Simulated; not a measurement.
# Angle-resolved view of the (100) face of CsCl-type YZn (slab Y3Zn4), part 3 of 3

Aim: the bands that angle-resolved photoemission would see on the (100) face of CsCl-type YZn (slab Y3Zn4), and the vacuum level.

DFT, LDA, plane-wave PAW, default files, scalar-relativistic (the session's first sound run).

So far, work function, upper face (eV): step 3 (relaxing the atoms) 4.56.

## Step 4: Layer-resolved bands, DOS and potential (continued)

Sums over each group's atoms; left-over states aren't shared out by site. Site centres, by row:

| group | element | shell | occupied states | centre of occupied part (eV) | centre up to the window's top (eV) |
| --- | --- | --- | --- | --- | --- |
| layer 1 | Zn | 4s | 1.278 | -3.877 | -2.793 |
| layer 1 | Zn | 3d | 9.96 | -7.117 | -7.095 |
| layer 2 | Y | 5s | 0.9782 | -3.648 | -2.464 |
| layer 2 | Y | 4p | 5.921 | -22.51 | -22.51 |
| layer 2 | Y | 4d | 2.803 | -2.072 | -0.0554 |
| layer 3 | Zn | 4s | 1.073 | -4.772 | -3.971 |
| layer 3 | Zn | 3d | 9.941 | -7.016 | -6.988 |
| middle | Y | 5s | 0.9227 | -3.702 | -2.466 |
| middle | Y | 4p | 5.923 | -22.54 | -22.54 |
| middle | Y | 4d | 2.645 | -2.051 | -0.1026 |
| other layers | Zn | 4s | 2.351 | -4.286 | -3.307 |
| other layers | Zn | 3d | 19.9 | -7.066 | -7.042 |
| other layers | Y | 5s | 0.9782 | -3.648 | -2.464 |
| other layers | Y | 4p | 5.921 | -22.51 | -22.51 |
| other layers | Y | 4d | 2.803 | -2.072 | -0.0554 |

Window up to 2.6 eV. Shell moments, by row:

| element | shell | occupied states an atom | centre of occupied part (eV) | rms width of occupied part (eV) | centre up to the window's top (eV) | rms width up to the window's top (eV) |
| --- | --- | --- | --- | --- | --- | --- |
| Zn | 4s | 1.176 | -4.286 | 2.777 | -3.307 | 3.371 |
| Zn | 3d | 9.951 | -7.066 | 0.4966 | -7.042 | 0.6742 |
| Y | 5s | 0.9597 | -3.665 | 3.209 | -2.465 | 3.631 |
| Y | 4p | 5.922 | -22.52 | 0.1656 | -22.52 | 0.1656 |
| Y | 5p* | 0.2628 | -1.714 | 1.962 | 0.1768 | 2.076 |
| Y | 4d | 2.75 | -2.065 | 2.761 | -0.07033 | 2.558 |
| Zn | 4p* | 0.1998 | -0.9813 | 1.268 | 0.6007 | 1.542 |

The spectra weight each projected shell by its atomic cross section (Dirac–Hartree–Slater) and angular factor, for unpolarised light with the analyser at 90° from the beam. Broadening, on top of any smearing of the DOS itself: a Gaussian of 0.3 eV and a Lorentzian of 0.05 eV plus 0.08 times the binding energy (full widths), Fermi edge at 77 K. Each atom is damped by exp[−depth/(λ cos θ)], θ = 30° from the normal, λ from the universal curve. Curves are cut 10 eV under the photon energy, above any shell that the free atom's threshold puts out of reach, or at the lower edge of the window: 11.2 eV at 21.2 eV, 24.7 eV at 40.8 eV, 24.7 eV at 1486.7 eV and 24.7 eV at 5950 eV. A star in tables and legends marks shells that hold the states left over by the projection (1.9 % of the filled ones), a stand-in for orbitals that the files don't project on. Dipole terms alone, which is rough above 3 keV; no background, satellites or final-state effects.

How the area divides among the shells (%):

| shell | 21.2 eV | 40.8 eV | 1486.7 eV | 5950 eV |
| --- | --- | --- | --- | --- |
| Zn 4s | 0.2 | 0.7 | 2.5 | 7.7 |
| Zn 3d | 28.6 | 56.4 | 48.8 | 12.0 |
| Y 5s | 0.3 | 0.2 | 0.7 | 2.7 |
| Y 4p | 0.0 | 34.5 | 43.9 | 75.8 |
| Y 4d | 70.4 | 8.2 | 3.8 | 1.6 |

Cross sections used, in Mb an electron:

| shell | 21.2 eV | 40.8 eV | 1486.7 eV | 5950 eV |
| --- | --- | --- | --- | --- |
| Zn 4s | 0.018 | 0.047 | 4.0e-4 | 2.2e-5 |
| Zn 3d | 0.39 | 0.76 | 0.0011 | 5.4e-6 |
| Y 5s | 0.034 | 0.035 | 2.0e-4 | 1.3e-5 |
| Y 4p | - | 0.84 | 0.0021 | 6.8e-5 |
| Y 4d | 4.2 | 0.46 | 4.0e-4 | 3.3e-6 |

Regions along c: top from 14.5 to 20.9 Å, middle from 9.4 to 14.2 Å.

States with weight above 0.08 nearest the zero at M of the zone, within the window kept, -7.3 to 2.9 eV (levels that the program groups as degenerate share a row):

| E (eV) | weight, total | weight, top | weight, middle |
| --- | --- | --- | --- |
| -2.79 | 1.00 | 0.21 | 0.58 |
| -1.75 | 2.00 | 0.24 | 1.40 |
| -1.09 | 2.00 | 0.47 | 0.92 |
| -0.44 | 1.00 | 0.26 | 0.44 |
| -0.01 | 2.00 | 0.87 | 0.25 |
| 0.25 | 2.00 | 0.74 | 0.49 |
| 0.57 | 1.00 | 0.10 | 0.75 |
| 0.80 | 1.00 | 0.37 | 0.20 |
| 2.00 | 1.00 | 0.28 | 0.37 |
| 2.56 | 1.00 | 0.33 | 0.33 |

States with weight above 0.08 nearest the zero at Γ of the zone, within the window kept, -7.3 to 2.9 eV (levels that the program groups as degenerate share a row):

| E (eV) | weight, total | weight, top | weight, middle |
| --- | --- | --- | --- |
| -3.95 | 1.00 | 0.27 | 0.42 |
| -2.11 | 1.00 | 0.33 | 0.28 |
| -0.94 | 1.00 | 0.37 | 0.24 |
| -0.17 | 1.00 | 0.16 | 0.64 |
| -0.03 | 1.00 | 0.28 | 0.43 |
| 0.10 | 1.00 | 0.46 | 0.05 |
| 0.33 | 1.00 | 0.19 | 0.62 |
| 1.53 | 2.00 | 0.32 | 1.26 |
| 2.25 | 2.00 | 0.70 | 0.46 |
| 2.87 | 1.00 | 0.41 | 0.10 |

The largest force component on a free atom is 0.022 eV/Å, so the atoms are at rest for these settings too. The work function differs by 0.04 eV from that of the relaxation's coarser mesh, a measure of the mesh error. At the Fermi level the DOS is 8.54 states/eV a cell.

## Step 5: With r²SCAN

This step: DFT, r2SCAN, plane-wave PAW, default files, scalar-relativistic.

The run is repeated with r²SCAN on the same cell, to see how much the levels hang on the functional.

The input, input.yaml:

```yaml
crystal:
  lattice:
    - [3.56, 0.0, 0.0]
    - [0.0, 3.56, 0.0]
    - [0.0, 0.0, 23.68]
  atoms:
    - { symbol: Zn, position: [0.5, 0.5, 0.7120068377] }
    - { symbol: "Y", position: [1.0, 1.0, 0.6463624282] }
    - { symbol: Zn, position: [0.5, 0.5, 0.575168919] }
    - { symbol: "Y", position: [1.0, 1.0, 0.5] }
    - { symbol: Zn, position: [0.5, 0.5, 0.424831081] }
    - { symbol: "Y", position: [1.0, 1.0, 0.3536375718] }
    - { symbol: Zn, position: [0.5, 0.5, 0.2879931623] }
kpoints:
  mp_grid: { grid: [10, 10, 1] }
scf:
  occupations: { method: fermi_dirac, width: 0.05 }
  n_extra_bands: 11
hamiltonian:
  xc: r2scan
  pseudopotentials: { kind: paw }
output:
  forces: true
  write_potential: true
  volumetric_format: []
  eigenstates:
    kpoints:
      - [0.5, 0.5, 0.0]
      - [0.475, 0.475, 0.0]
      - [0.45, 0.45, 0.0]
      - [0.425, 0.425, 0.0]
      - [0.4, 0.4, 0.0]
      - [0.375, 0.375, 0.0]
      # [... 40 more points ...]
      - [0.5, 0.42857143, 0.0]
      - [0.5, 0.46428571, 0.0]
    e_range: [-8.0, 4.0]
    unfold:
      supercell_matrix: [[1, 0, 0], [0, 1, 0], [0, 0, 1]]
      layers:
        axis: 3
        edges: [0.119074, 0.389235, 0.398758, 0.601242, 0.610765, 0.880926]
```

Command:

```
> dft run input.yaml --threads 4 --pin off --max-ram 8192MiB --backend cpu --events-out ev --progress --plain --runs-dir out
```

Numbers of over 12 decimals in the logs are rounded to 6 here.

Output:

```text
[...]
Crystal: 7 atoms, lattice volume = 300.111 Å³
Basis set: ecut = 500 eV, 7703 PW (Γ), exchange–correlation on 108×108×720 points (64 copies of the dense FFT grid, shifted against one another)
Bands: 52, of which v1, the nominal top of the filled ones, is band 41 counted from 1 (40 counted from 0)
Symmetry: 16 space group operations
[...]
k-points: 21 of 100
[...]
SCF iter   1: F=—  HF=-24882.079339 eV  |F-HF|=—  |Δ(HF+E_count)|=         —  Δρ=1.07e-2  dr2=9.14e-1  dr2_τ=1.04e-2  ethr=1.77e-3  ⟨swp⟩=8.3  Hψ=4737  notcnv=0  defer=3
[...]
SCF iter  10: F=-24882.100113 eV  HF=-24882.100113 eV  |F-HF|=1.84e-8  |Δ(HF+E_count)|=   2.38e-7  Δρ=3.37e-6  dr2=4.43e-8  dr2_τ=1.15e-9  ethr=1.23e-10  ⟨swp⟩=17.8  Hψ=9412  notcnv=0
SCF 1 converged in 10 iterations: F = -24882.100113 eV  dr2 = 4.43e-8
[...]
SCF converged after 10 iterations
Free energy (F): -24882.100113 eV
[...]
Internal energy: -24882.035261 eV  (E = F + TS)
E sigma→0 (E₀):  -24882.067687 eV
Entropy (-TS):   -0.064852 eV (-9.265 meV/atom)
Fermi energy:    3.125069 eV
[...]
--- Forces (eV/Å), atoms counted from 1 ---
  atom   1  Zn    -0.00000000     0.00000000     0.37435068
  atom   2  Y     -0.00000000     0.00000000     0.07322684
  atom   3  Zn     0.00000000     0.00000000    -0.29308795
  atom   4  Y      0.00000000    -0.00000000     0.00000000
  atom   5  Zn     0.00000000     0.00000000     0.29308795
  atom   6  Y     -0.00000000     0.00000000    -0.07322684
  atom   7  Zn    -0.00000000    -0.00000000    -0.37435068
  max |Σ_I F_I| component: 6.67e-26 eV/Å
--- Band table (eV; the first three rows and the last of 21) ---
  k-point 0: bands = [... 37 lower, 2.1754, 3.0339, 3.2044, 3.3541, 3.6364, 4.8176, 4.8176, 5.5894, ... 7 higher]
  k-point 1: bands = [... 37 lower, 2.2819, 3.0852, 3.1749, 3.3500, 3.7022, 4.5859, 4.9151, 5.1533, ... 7 higher]
  k-point 2: bands = [... 37 lower, 2.5748, 2.7928, 3.1117, 3.2691, 3.7108, 4.1615, 4.7110, 5.1780, ... 7 higher]
  k-point 20: bands = [... 37 lower, 1.8806, 1.8806, 2.9193, 3.0315, 3.0315, 3.2505, 3.2505, 3.9144, ... 7 higher]
```

It took 20 s on 4 threads of AMD EPYC 7B13 (Zen 3), shared host; peak memory 1.5 GiB; 79 s of CPU time.

Numbers from this step:

| Quantity | Value |
| --- | --- |
| free energy | -24882.1001 eV |
| energy at zero smearing | -24882.0677 eV |
| smearing term TS | 0.06485 eV |
| Fermi energy | 3.125 eV |
| work function, upper face | 4.378 eV |
| work function, lower face | 4.378 eV |

A(k,E), total over k along the path and E. Zero: Fermi level.

Ten even steps from '0' (0.1 eV⁻¹) to '9' (22.3 eV⁻¹), each cell a mean:
```
001210000222122211100011211110
000021111110000111222221111000
000111111101110111000000011000
000111111110111111111000100000
001001110000000000012221000100
100000011100000000001111000001
110111101111111111110000000011
210000121111111110011111001122
001112100000000010000000111100
111110000000000001100000000111
100000000000000000000000001101
000000000000000000000000000000
000000000000000000000000000000
000000000000000000000111110000
000000000000000000011100000000
001100000000000000001111111000
000000000000000000000000000000
000000000000000000000000000000
000000000000000000000000000000
000000001110001110000000000000
666555555566666655555555555666
888999999999999999999999999888
```
Columns: k along the path (Å⁻¹) from 0 to 3.01; rows upwards: E (eV) from -7.7 to 3.7.

Peaks of A(k,E) at the labelled points: for each region the eleven nearest the zero at most, each over 6 % of that point's highest, and the highest may be left out; weight and spread sum the levels within three half widths or 0.3 eV, so near peaks share levels. Peaks of the spectral function, the first 40 of 90 rows:

| point | weight on | E (eV) | A (1/eV) | weight near the peak | rms spread of levels (eV) |
| --- | --- | --- | --- | --- | --- |
| M | total | -4.3 | 3.642 | 2 | 0.146 |
| M | total | -4.02 | 3.642 | 2 | 0.146 |
| M | total | -2.92 | 3.369 | 1 | 0 |
| M | total | -1.92 | 6.627 | 2 | 0 |
| M | total | -1.24 | 6.656 | 2 | 0 |
| M | total | -0.1 | 9.053 | 5 | 0.132 |
| M | total | 0.12 | 7.955 | 4 | 0.11 |
| M | total | 0.8 | 3.877 | 2 | 0.134 |
| M | total | 1.06 | 3.775 | 2 | 0.134 |
| M | total | 2.3 | 3.373 | 1 | 0 |
| M | total | 2.88 | 3.381 | 1 | 0 |
| M | top | -7.36 | 11.58 | 4.967 | 0.096 |
| M | top | -4.3 | 0.935 | 0.634 | 0.142 |
| M | top | -4.02 | 1.353 | 0.634 | 0.142 |
| M | top | -2.92 | 0.697 | 0.205 | 0 |
| M | top | -1.92 | 0.78 | 0.225 | 0 |
| M | top | -1.24 | 1.409 | 0.421 | 0 |
| M | top | -0.1 | 3.649 | 1.923 | 0.125 |
| M | top | 0.12 | 3.084 | 1.668 | 0.109 |
| M | top | 1.06 | 1.315 | 0.48 | 0.11 |
| M | top | 2.3 | 0.936 | 0.276 | 0 |
| M | top | 2.88 | 1.111 | 0.334 | 0 |
| M | middle | -7.28 | 19.15 | 9.608 | 0.123 |
| M | middle | -7.08 | 12.56 | 8.743 | 0.112 |
| M | middle | -4.3 | 1.624 | 0.645 | 0.129 |
| M | middle | -2.92 | 1.96 | 0.587 | 0 |
| M | middle | -1.92 | 4.651 | 1.424 | 0 |
| M | middle | -1.24 | 3.354 | 1.009 | 0 |
| M | middle | -0.2 | 1.923 | 0.652 | 0.052 |
| M | middle | 0.12 | 1.663 | 0.623 | 0.103 |
| M | middle | 0.8 | 2.539 | 0.946 | 0.108 |
| M | middle | 2.3 | 1.274 | 0.378 | 0 |
| Γ | total | -6.78 | 5.85 | 1 | 0 |
| Γ | total | -5.44 | 3.397 | 1 | 0 |
| Γ | total | -4.18 | 3.281 | 1 | 0 |
| Γ | total | -2.2 | 3.261 | 1 | 0 |
| Γ | total | -0.94 | 3.329 | 1 | 0 |
| Γ | total | 0.08 | 5.241 | 3 | 0.131 |
| Γ | total | 0.5 | 3.892 | 2 | 0.141 |
| Γ | total | 1.7 | 6.558 | 2 | 0 |

The planar mean, electrostatic potential oscillates, so the rows of the table below give means over windows of 1.45 Å about each position, cut where the curve ends. Its maxima inside the range that stand out by 2 % of the span (Å: eV): 7.4: -5.50, 9.3: -3.94, 10.8: -3.12, 12.9: -3.12, 14.3: -3.94, 16.3: -5.50. Its minima: 7.0: -6.06, 8.4: -11.8, 10.0: -5.78, 11.8: -11.7, 13.7: -5.78, 15.3: -11.8, 16.7: -6.06.

From the Fermi level. Planar mean, electrostatic potential against z; means over each step:

z (Å), planar mean, electrostatic potential (eV) and a bar from the least value:
```
     0.72        4.4 ##############################
     2.17        4.4 ##############################
     3.62        4.4 ##############################
     5.07        3.9 #############################
     6.52       -3.1 ##############
     7.97       -8.9 #
     9.42       -5.7 ########
    10.87       -5.5 ########
    12.32       -7.7 ####
    13.77       -4.9 ##########
    15.22       -9.4 
    16.67       -5.2 #########
    18.12        2.7 ##########################
    19.57        4.3 ##############################
    21.02        4.4 ##############################
    22.47        4.4 ##############################
```

Levels are drawn here with a half width of 0.1 eV, so heights of A(k,E) don't compare between steps with other widths.

The two runs compared:

| quantity | this run | base run | difference |
| --- | --- | --- | --- |
| work function, upper face (eV) | 4.3784 | 4.5218 | -0.143 |
| work function, lower face (eV) | 4.3784 | 4.5218 | -0.143 |

One result that differs is the work function, upper face, 4.38 eV against 4.52 eV.

## Step 6: Other settings

This step: DFT, LDA, plane-wave PAW, default files, scalar-relativistic; changed: scf.occupations.width = 0.025, kpoints.mp_grid.grid = [7, 7, 1].

Other settings are tried.

The input, input.yaml:

```yaml
crystal:
  lattice:
    - [3.56, 0.0, 0.0]
    - [0.0, 3.56, 0.0]
    - [0.0, 0.0, 23.68]
  atoms:
    - { symbol: Zn, position: [0.5, 0.5, 0.7120068377] }
    - { symbol: "Y", position: [1.0, 1.0, 0.6463624282] }
    - { symbol: Zn, position: [0.5, 0.5, 0.575168919] }
    - { symbol: "Y", position: [1.0, 1.0, 0.5] }
    - { symbol: Zn, position: [0.5, 0.5, 0.424831081] }
    - { symbol: "Y", position: [1.0, 1.0, 0.3536375718] }
    - { symbol: Zn, position: [0.5, 0.5, 0.2879931623] }
kpoints:
  mp_grid: { grid: [7, 7, 1] }
scf:
  occupations: { method: fermi_dirac, width: 0.025 }
  n_extra_bands: 11
hamiltonian:
  xc: lda
  pseudopotentials: { kind: paw }
output:
  forces: true
  write_potential: true
  volumetric_format: []
  dos:
    projected: true
    de: 0.05
    e_range: [-30, 12]
    method: { smearing: { sigma: 0.15, scheme: gaussian } }
```

Output:

```text
[...]
Crystal: 7 atoms, lattice volume = 300.111 Å³
Basis set: ecut = 420 eV, 5843 PW (Γ)
Bands: 52, of which v1, the nominal top of the filled ones, is band 41 counted from 1 (40 counted from 0)
Symmetry: 16 space group operations
[...]
k-points: 10 of 49
[...]
SCF iter   1: F=—  HF=-24221.668158 eV  |F-HF|=—  |Δ(HF+E_count)|=         —  Δρ=4.29e-3  dr2=3.35e-1  ethr=1.77e-3  ⟨swp⟩=8.7  Hψ=2426  notcnv=0
[...]
SCF iter   9: F=-24221.653408 eV  HF=-24221.653408 eV  |F-HF|=3.95e-8  |Δ(HF+E_count)|=   7.87e-8  Δρ=3.58e-6  dr2=5.37e-8  ethr=1.23e-10  ⟨swp⟩=16.8  Hψ=4124  notcnv=0
SCF 1 converged in 9 iterations: F = -24221.653408 eV  dr2 = 5.37e-8
[...]
SCF converged after 9 iterations
Free energy (F): -24221.653408 eV
[...]
Internal energy: -24221.637689 eV  (E = F + TS)
E sigma→0 (E₀):  -24221.645548 eV
Entropy (-TS):   -0.015719 eV (-2.246 meV/atom)
Fermi energy:    2.890308 eV
[...]
--- Forces (eV/Å), atoms counted from 1 ---
  atom   1  Zn     0.00000000     0.00000000     0.01962438
  atom   2  Y      0.00000000     0.00000000    -0.01071753
  atom   3  Zn    -0.00000000     0.00000000    -0.18788710
  atom   4  Y      0.00000000    -0.00000000     0.00000000
  atom   5  Zn     0.00000000     0.00000000     0.18788710
  atom   6  Y     -0.00000000     0.00000000     0.01071753
  atom   7  Zn    -0.00000000     0.00000000    -0.01962438
  max |Σ_I F_I| component: 1.04e-17 eV/Å
--- Band table (eV; the first three rows and the last of 10) ---
  k-point 0: bands = [... 37 lower, 1.9522, 2.7147, 2.8522, 2.9762, 3.2178, 4.4191, 4.4191, 5.1320, ... 7 higher]
  k-point 1: bands = [... 37 lower, 2.1525, 2.7659, 2.8331, 2.9705, 3.3432, 4.0556, 4.4827, 4.6056, ... 7 higher]
  k-point 2: bands = [... 37 lower, 1.9081, 2.1674, 2.7972, 3.0497, 3.1679, 3.5295, 4.2629, 4.6212, ... 7 higher]
  k-point 9: bands = [... 37 lower, 1.6850, 1.8882, 2.3726, 2.4478, 2.9363, 3.1569, 3.3835, 3.8958, ... 7 higher]
```

It took 2.5 s on 4 threads; peak memory 0.78 GiB; 9.2 s of CPU time.

Residual by cycle:

cycle, log10 residual and a bar from the least value:
```
        1       -0.5 ##############################
        2       -2.2 ######################
        3       -1.9 ########################
        4       -3.2 ##################
        5       -4.1 ##############
        6       -4.6 ############
        7       -5.2 #########
        8       -6.3 ####
        9       -7.3
```

The setting was moved on purpose (scf.occupations.width = 0.025 and kpoints.mp_grid.grid = [7, 7, 1]), yet the run converged, and its energy lies within 1 meV an atom of the base run's, at the same geometry.

The two runs compared:

| quantity | this run | sound run | difference |
| --- | --- | --- | --- |
| free energy (eV) | -24221.65 | -24221.65 | -0.00109 |
| energy at zero smearing (eV) | -24221.65 | -24221.62 | -0.0297 |
| smearing term TS (eV) | 0.015719 | 0.072929 | -0.0572 |
| Fermi energy (eV) | 2.8903 | 2.9076 | -0.0173 |
| gap by band count (eV) | -0.74653 | -0.88350 | 0.137 |
| DOS at the Fermi level (states/eV/cell) | 7.598 | 8.5359 | -0.938 |
| work function, upper face (eV) | 4.5636 | 4.5218 | 0.0418 |
| work function, lower face (eV) | 4.5636 | 4.5218 | 0.0418 |

The two runs differ clearly in the gap by band count: -0.747 eV against -0.884 eV.

## Step 7: Summary of results

```json
{"work function": "4.52 eV", "Zn 3d centre of the filled part above −10 eV, from the plotted curve, layer 1": "-7.11 eV", "Zn 3d centre of the filled part above −10 eV, from the plotted curve, layer 3": "-7.01 eV", "Y 4d centre of the filled part above −10 eV, from the plotted curve, middle": "-1.70 eV"}
```

In words: The Fermi level of the (100) face of CsCl-type YZn (slab Y3Zn4) lies 4.52 eV below the vacuum. Only the strongest levels a point were stored, too few to count surface states. At 21.2 eV the valence spectrum has its highest listed peaks within 10.8 eV at 0.1 eV (Y 4d), 0.7 eV (Y 4d), 3.7 eV (Y 4d) and 7.1 eV (Zn 3d). At 1486.7 eV the valence spectrum has its highest listed peak within 13 eV at 7.1 eV (Zn 3d). The shell named is the one with most of the intensity, cross sections included, not always the one with most states there. With r²SCAN, the work function moves from 4.52 to 4.38 eV. Semilocal functionals put filled localised shells such as Zn 3d too near the top of the filled states. Small or evenly spaced maxima in the DOS and spectra can be ripples of the k-mesh or the slab's few quantum-well levels. The slab's own atoms span 10.0 Å, so bulk bands appear as a few quantum-well levels, and states of the two faces can mix.

[Logs are printed without paths, hosts, clocks, repeated set-up lines and the standing remarks that a program may print on its own settings, such as how far it seeks lower states.]

[Hosts, paths, dates, database ids (printed as entryN), source tags and the programs' standing remarks are cut or masked in the printed files.]

[Maps of the electrostatic potential energy from the program leave out the sawtooth potential of an applied field or a dipole correction, so their vacuum need not be flat; work functions include it.]
